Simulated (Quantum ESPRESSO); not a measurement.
**Tuning a hybrid functional on C (Diamond)**

How does the gap of C (Diamond) depend on the share of exact exchange in a hybrid functional?

Calculated with Quantum ESPRESSO 7.5; DFT PBE, scalar-relativistic, plane waves, PseudoDojo norm-conserving pseudopotentials, table sr-pbe-0.4.1-standard, in the first sound run; inputs show where later runs differ.

## (1) The starting structure

The structure is cubic, space group Fd-3m (No. 227). The conventional cell has a = 3.567 Å, b = 3.567 Å, c = 3.567 Å, α = 90.00°, β = 90.00°, γ = 90.00°. C has 4 C at 1.54 Å nearest.

Coordinates:

```cif
data_structure
_symmetry_space_group_name_H-M 'P 1'
_symmetry_Int_Tables_number 1
_cell_length_a 2.5221
_cell_length_b 2.5221
_cell_length_c 2.5221
_cell_angle_alpha 60.000
_cell_angle_beta 60.000
_cell_angle_gamma 60.000
_cell_volume 11.34
loop_
_atom_site_label
_atom_site_type_symbol
_atom_site_fract_x
_atom_site_fract_y
_atom_site_fract_z
_atom_site_occupancy
C1 C 0.50000 0.50000 0.50000 1
C2 C 0.75000 0.75000 0.75000 1
```

## (2) Ground state

The semilocal ground state, on a finer mesh, as the point of departure.

Input file scf.in:

```
 &control
    calculation='scf',
    prefix='x',
    outdir='./tmp',
    pseudo_dir='./pseudo',
    tprnfor=.true.,
    tstress=.true.,
 /
 &system
    ibrav=0,
    nat=2,
    ntyp=1,
    ecutwfc=82.0,
    occupations='fixed',
    nbnd=6,
 /
 &electrons
    conv_thr=1.0d-12,
    mixing_beta=0.7,
    electron_maxstep=100,
 /
ATOMIC_SPECIES
 C      12.0110  C.upf
CELL_PARAMETERS angstrom
     0.000000000    1.783370000    1.783370000
     1.783370000    0.000000000    1.783370000
     1.783370000    1.783370000    0.000000000
ATOMIC_POSITIONS crystal
 C      0.500000000   0.500000000   0.500000000
 C      0.750000000   0.750000000   0.750000000
K_POINTS automatic
 12 12 12 0 0 0
```

On the command line:

```console
$ OMP_NUM_THREADS=1 mpirun -n 8 pw.x -nk 8 -in scf.in > scf.out
```

The log of the run:

```text
Program PWSCF v.7.5

     This program is part of the open-source Quantum ESPRESSO suite
     for quantum simulation of materials; please cite
         "P. Giannozzi et al., J. Phys.:Condens. Matter 21 395502 (2009);
         "P. Giannozzi et al., J. Phys.:Condens. Matter 29 465901 (2017);
         "P. Giannozzi et al., J. Chem. Phys. 152 154105 (2020);
     in publications or presentations arising from this work. More details at

     Message from routine setup:
     using ibrav=0 with symmetry is DISCOURAGED, use correct ibrav instead

     G-vector sticks info
     --------------------
     sticks:   dense  smooth     PW     G-vecs:    dense   smooth      PW
     Sum         511     511    163                 7727     7727    1411

     Using Slab Decomposition

     bravais-lattice index     =            0
     lattice parameter (alat)  =       4.7660  a.u.
     unit-cell volume          =      76.5510 (a.u.)^3
     number of atoms/cell      =            2
     number of atomic types    =            1
     number of electrons       =         8.00
     number of Kohn-Sham states=            6
     kinetic-energy cutoff     =      82.0000  Ry
     charge density cutoff     =     328.0000  Ry
     scf convergence threshold =      1.0E-12
     mixing beta               =       0.7000
     number of iterations used =            8  plain     mixing
     Exchange-correlation= PBE
                           (   1   4   3   4   0   0   0)

     celldm(1)=   4.766014  celldm(2)=   0.000000  celldm(3)=   0.000000
     celldm(4)=   0.000000  celldm(5)=   0.000000  celldm(6)=   0.000000

     crystal axes: (cart. coord. in units of alat)
               a(1) = (   0.000000   0.707107   0.707107 )
               a(2) = (   0.707107   0.000000   0.707107 )
               a(3) = (   0.707107   0.707107   0.000000 )

     reciprocal axes: (cart. coord. in units 2 pi/alat)
               b(1) = ( -0.707107  0.707107  0.707107 )
               b(2) = (  0.707107 -0.707107  0.707107 )
               b(3) = (  0.707107  0.707107 -0.707107 )

     PseudoPot. # 1 for C  read from file:
     ./pseudo/C.upf
     Pseudo is Norm-conserving + core correction, Zval =  4.0
     Using radial grid of 1248 points,  4 beta functions with:
                l(1) =   0
                l(2) =   0
                l(3) =   1
                l(4) =   1

     atomic species   valence    mass     pseudopotential
     C                 4.00    12.01100     C ( 1.00)

     48 Sym. Ops., with inversion, found (24 have fractional translation)

   Cartesian axes

     site n.     atom                  positions (alat units)
         1        C      tau(   1) = (   0.7071068   0.7071068   0.7071068  )
         2        C      tau(   2) = (   1.0606602   1.0606602   1.0606602  )

     number of k points=    72
                       cart. coord. in units 2pi/alat
        k(    1) = (   0.0000000   0.0000000   0.0000000), wk =   0.0011574
        k(    2) = (   0.0589256   0.0589256  -0.0589256), wk =   0.0092593
        k(    3) = (   0.1178511   0.1178511  -0.1178511), wk =   0.0092593
        k(    4) = (   0.1767767   0.1767767  -0.1767767), wk =   0.0092593
        k(    5) = (   0.2357023   0.2357023  -0.2357023), wk =   0.0092593
        k(    6) = (   0.2946278   0.2946278  -0.2946278), wk =   0.0092593
        k(    7) = (  -0.3535534  -0.3535534   0.3535534), wk =   0.0046296
        k(    8) = (   0.1178511   0.0000000  -0.0000000), wk =   0.0069444
        k(    9) = (   0.1767767   0.0589256  -0.0589256), wk =   0.0277778
        k(   10) = (   0.2357023   0.1178511  -0.1178511), wk =   0.0277778
        k(   11) = (   0.2946278   0.1767767  -0.1767767), wk =   0.0277778
        k(   12) = (   0.3535534   0.2357023  -0.2357023), wk =   0.0277778
        k(   13) = (  -0.2946278  -0.4124790   0.4124790), wk =   0.0277778
        k(   14) = (  -0.2357023  -0.3535534   0.3535534), wk =   0.0277778
        k(   15) = (  -0.1767767  -0.2946278   0.2946278), wk =   0.0277778
        k(   16) = (  -0.1178511  -0.2357023   0.2357023), wk =   0.0277778
[...]
k(   65) = (  -0.2357023  -0.4714045   0.7071068), wk =   0.0277778
        k(   66) = (  -0.1767767  -0.4124790   0.6481812), wk =   0.0555556
        k(   67) = (  -0.1178511  -0.3535534   0.5892557), wk =   0.0277778
        k(   68) = (  -0.1178511  -0.4714045   0.7071068), wk =   0.0277778
        k(   69) = (  -0.0589256  -0.4124790   0.6481812), wk =   0.0555556
        k(   70) = (   0.0000000  -0.3535534   0.5892557), wk =   0.0277778
        k(   71) = (  -0.7071068   0.2357023   0.0000000), wk =   0.0138889
        k(   72) = (  -0.7071068   0.3535534   0.0000000), wk =   0.0069444

     Dense  grid:     7727 G-vectors     FFT dimensions: (  32,  32,  32)

     Initial potential from superposition of free atoms

     starting charge       7.9999, renormalised to       8.0000
     Starting wfcs are    8 randomized atomic wfcs

     per-process dynamical memory:     9.6 Mb

     Self-consistent Calculation

     iteration #  1     ecut=    82.00 Ry     beta= 0.70
     Davidson diagonalization with overlap
     ethr =  1.00E-02,  avg # of iterations =  3.0

     total energy              =     -24.06865887 Ry
     estimated scf accuracy    <       0.11042420 Ry

     iteration #  2     ecut=    82.00 Ry     beta= 0.70
     Davidson diagonalization with overlap
     ethr =  1.38E-03,  avg # of iterations =  1.3

     total energy              =     -24.07480333 Ry
     estimated scf accuracy    <       0.00317507 Ry

     iteration #  3     ecut=    82.00 Ry     beta= 0.70
     Davidson diagonalization with overlap
     ethr =  3.97E-05,  avg # of iterations =  4.9

     total energy              =     -24.07572021 Ry
     estimated scf accuracy    <       0.00007718 Ry

     iteration #  4     ecut=    82.00 Ry     beta= 0.70
     Davidson diagonalization with overlap
     ethr =  9.65E-07,  avg # of iterations =  5.5

     total energy              =     -24.07574775 Ry
     estimated scf accuracy    <       0.00000769 Ry

     iteration #  5     ecut=    82.00 Ry     beta= 0.70
     Davidson diagonalization with overlap
     ethr =  9.61E-08,  avg # of iterations =  2.0

     total energy              =     -24.07574886 Ry
     estimated scf accuracy    <       0.00000004 Ry

     iteration #  6     ecut=    82.00 Ry     beta= 0.70
     Davidson diagonalization with overlap
     ethr =  4.52E-10,  avg # of iterations =  4.3

     total energy              =     -24.07574893 Ry
     estimated scf accuracy    <          2.4E-09 Ry

     iteration #  7     ecut=    82.00 Ry     beta= 0.70
     Davidson diagonalization with overlap
     ethr =  2.99E-11,  avg # of iterations =  2.3

     total energy              =     -24.07574893 Ry
     estimated scf accuracy    <          1.3E-10 Ry

     iteration #  8     ecut=    82.00 Ry     beta= 0.70
     Davidson diagonalization with overlap
     ethr =  1.60E-12,  avg # of iterations =  2.6

     total energy              =     -24.07574893 Ry
     estimated scf accuracy    <          4.1E-12 Ry

     iteration #  9     ecut=    82.00 Ry     beta= 0.70
     Davidson diagonalization with overlap
     ethr =  1.00E-13,  avg # of iterations =  2.2

     End of self-consistent calculation

          k = 0.0000 0.0000 0.0000 (   941 PWs)   bands (ev):

    -8.1302  13.3588  13.3588  13.3588  18.9832  18.9832

          k = 0.0589 0.0589-0.0589 (   944 PWs)   bands (ev):

    -7.9381  12.1328  13.0356  13.0356  19.4062  19.4065

          k = 0.1179 0.1179-0.1179 (   947 PWs)   bands (ev):

    -7.3638   9.6001  12.3328  12.3328  20.3264  20.3264

          k = 0.1768 0.1768-0.1768 (   947 PWs)   bands (ev):

    -6.4159   6.7615  11.6070  11.6070  21.1878  21.1882

          k = 0.2357 0.2357-0.2357 (   956 PWs)   bands (ev):

    -5.1153   3.9795  11.0302  11.0302  21.6831  21.6833

          k = 0.2946 0.2946-0.2946 (   951 PWs)   bands (ev):

    -3.5371   1.4709  10.6689  10.6689  21.8494  21.8497

          k =-0.3536-0.3536 0.3536 (   960 PWs)   bands (ev):

    -2.3541  -0.0285  10.5466  10.5466  21.8749  21.8753

          k = 0.1179 0.0000-0.0000 (   945 PWs)   bands (ev):

    -7.8740  12.4473  12.4473  12.7438  18.7888  20.1136

          k = 0.1768 0.0589-0.0589 (   945 PWs)   bands (ev):

    -7.4273  10.4621  11.6429  12.4124  19.0846  21.1877

          k = 0.2357 0.1179-0.1179 (   948 PWs)   bands (ev):

    -6.6039   7.7681  10.9195  11.7466  19.9399  22.1328

          k = 0.2946 0.1768-0.1768 (   961 PWs)   bands (ev):

    -5.4194   4.9935  10.4108  10.9962  20.7223  22.5783

          k = 0.3536 0.2357-0.2357 (   953 PWs)   bands (ev):

    -3.9206   2.3952  10.1670  10.3516  21.1872  22.7029

          k =-0.2946-0.4125 0.4125 (   964 PWs)   bands (ev):

    -2.3992   0.3589   9.9006  10.1984  21.4828  22.5077

          k =-0.2357-0.3536 0.3536 (   961 PWs)   bands (ev):

    -2.8479   0.9128   9.6898  10.4922  21.7654  22.2127

          k =-0.1768-0.2946 0.2946 (   956 PWs)   bands (ev):

    -4.4495   3.2333   9.7452  11.0170  21.8060  21.9995

          k =-0.1179-0.2357 0.2357 (   955 PWs)   bands (ev):

    -5.8530   5.9172  10.0763  11.7148  21.1603  21.9846

          k =-0.0589-0.1768 0.1768 (   949 PWs)   bands (ev):

[...]
k =-0.0000-0.1179 0.1179 (   939 PWs)   bands (ev):

[...]
k = 0.2357 0.0000-0.0000 (   950 PWs)   bands (ev):

[...]
k = 0.2946 0.0589-0.0589 (   957 PWs)   bands (ev):

[...]
k = 0.3536 0.1179-0.1179 (   965 PWs)   bands (ev):

[...]
k = 0.4125 0.1768-0.1768 (   965 PWs)   bands (ev):

[...]
k =-0.2357-0.4714 0.4714 (   972 PWs)   bands (ev):

[...]
k =-0.1768-0.4125 0.4125 (   961 PWs)   bands (ev):

[...]
k =-0.1179-0.3536 0.3536 (   961 PWs)   bands (ev):

[...]
k =-0.0589-0.2946 0.2946 (   958 PWs)   bands (ev):

[...]
k = 0.0000-0.2357 0.2357 (   949 PWs)   bands (ev):

[...]
k = 0.3536 0.0000 0.0000 (   982 PWs)   bands (ev):

[...]
k = 0.4125 0.0589-0.0589 (   969 PWs)   bands (ev):

[...]
k = 0.4714 0.1179-0.1179 (   965 PWs)   bands (ev):

[...]
k =-0.1768-0.5303 0.5303 (   963 PWs)   bands (ev):

[...]
k =-0.1179-0.4714 0.4714 (   967 PWs)   bands (ev):

[...]
k =-0.0589-0.4125 0.4125 (   962 PWs)   bands (ev):

[...]
k = 0.0000-0.3536 0.3536 (   959 PWs)   bands (ev):

[...]
k = 0.4714 0.0000-0.0000 (   962 PWs)   bands (ev):

[...]
k = 0.5303 0.0589-0.0589 (   967 PWs)   bands (ev):

[...]
k =-0.1179-0.5893 0.5893 (   966 PWs)   bands (ev):

[...]
k =-0.0589-0.5303 0.5303 (   963 PWs)   bands (ev):

[...]
k = 0.5893 0.0000-0.0000 (   962 PWs)   bands (ev):

[...]
k = 0.0000-0.5893 0.5893 (   961 PWs)   bands (ev):

[...]
k =-0.7071 0.0000 0.0000 (   982 PWs)   bands (ev):

[...]
k = 0.2357 0.1179 0.0000 (   956 PWs)   bands (ev):

[...]
k = 0.2946 0.1768-0.0589 (   954 PWs)   bands (ev):

[...]
k = 0.3536 0.2357-0.1179 (   957 PWs)   bands (ev):

[...]
k = 0.3536 0.1179 0.0000 (   966 PWs)   bands (ev):

[...]
k = 0.4125 0.1768-0.0589 (   960 PWs)   bands (ev):

[...]
k = 0.0000-0.2357 0.3536 (   962 PWs)   bands (ev):

[...]
k = 0.4714 0.1179-0.0000 (   957 PWs)   bands (ev):

[...]
k =-0.1179-0.5893 0.7071 (   969 PWs)   bands (ev):

[...]
k =-0.0589-0.5303 0.6482 (   966 PWs)   bands (ev):

[...]
k =-0.0000-0.4714 0.5893 (   956 PWs)   bands (ev):

[...]
k =-0.7071 0.1179-0.0000 (   962 PWs)   bands (ev):

[...]
k =-0.2357-0.4714 0.7071 (   958 PWs)   bands (ev):

[...]
k =-0.1768-0.4125 0.6482 (   963 PWs)   bands (ev):

[...]
k =-0.1179-0.3536 0.5893 (   960 PWs)   bands (ev):

[...]
k =-0.1179-0.4714 0.7071 (   965 PWs)   bands (ev):

    -1.1170   3.1395   5.4608   6.5593  21.1952  22.5077

          k =-0.0589-0.4125 0.6482 (   961 PWs)   bands (ev):

     0.2524   2.0388   4.6805   6.2652  22.0237  24.2286

          k = 0.0000-0.3536 0.5893 (   963 PWs)   bands (ev):

    -0.2460   2.4634   4.3936   6.8009  22.4872  24.2763

          k =-0.7071 0.2357 0.0000 (   956 PWs)   bands (ev):

     1.1260   1.1260   5.5372   5.5372  21.6395  21.6395

          k =-0.7071 0.3536 0.0000 (   952 PWs)   bands (ev):

     1.3729   1.3729   5.0257   5.0257  24.0410  24.0411

     highest occupied, lowest unoccupied level (ev):    13.3588   17.5653

!    total energy              =     -24.07574893 Ry
     estimated scf accuracy    <          3.1E-14 Ry

     The total energy is the sum of the following terms:
     one-electron contribution =       8.24719124 Ry
     hartree contribution      =       1.93205679 Ry
     xc contribution           =      -8.68030846 Ry
     ewald contribution        =     -25.57468850 Ry

     convergence has been achieved in   9 iterations

     Forces acting on atoms (cartesian axes, Ry/au):

     atom    1 type  1   force =    -0.00000000    0.00000000   -0.00000000
     atom    2 type  1   force =     0.00000000   -0.00000000    0.00000000

     Total force =     0.000000     Total SCF correction =     0.000000

     Computing stress (Cartesian axis) and pressure

          total   stress  (Ry/bohr**3)                   (kbar)     P=       18.49
   0.00012568  -0.00000000  -0.00000000           18.49       -0.00       -0.00
  -0.00000000   0.00012568  -0.00000000           -0.00       18.49       -0.00
  -0.00000000  -0.00000000   0.00012568           -0.00       -0.00       18.49

     Writing all to output data dir ./tmp/x.save/ :
     XML data file, charge density, pseudopotentials, collected wavefunctions

   JOB DONE.
```

Run time: 1.7 s. Hardware: 8 MPI ranks of Arm Neoverse V1, shared host; peak memory 0.08 GiB.

This step gave:

* free energy: -327.5673 eV
* energy per atom: -163.7836 eV
* volume per atom: 5.672 Å³
* pressure: 1.849 GPa
* gap on the ground-state mesh: 4.207 eV

At this level the gap is 4.21 eV on the k-mesh of the self-consistent run, which can miss the band edges.

(Part 1 of 3 ends here.)

[Launcher and loader lines and one remark on files are left out of these logs.]

[Logs are printed without paths, hosts, clocks, repeated set-up lines and the standing remarks that a program may print on its own settings, such as how far it seeks lower states.]

[Hosts, paths, dates, database ids (printed as entryN), source tags and the programs' standing remarks are cut or masked in the printed files.]
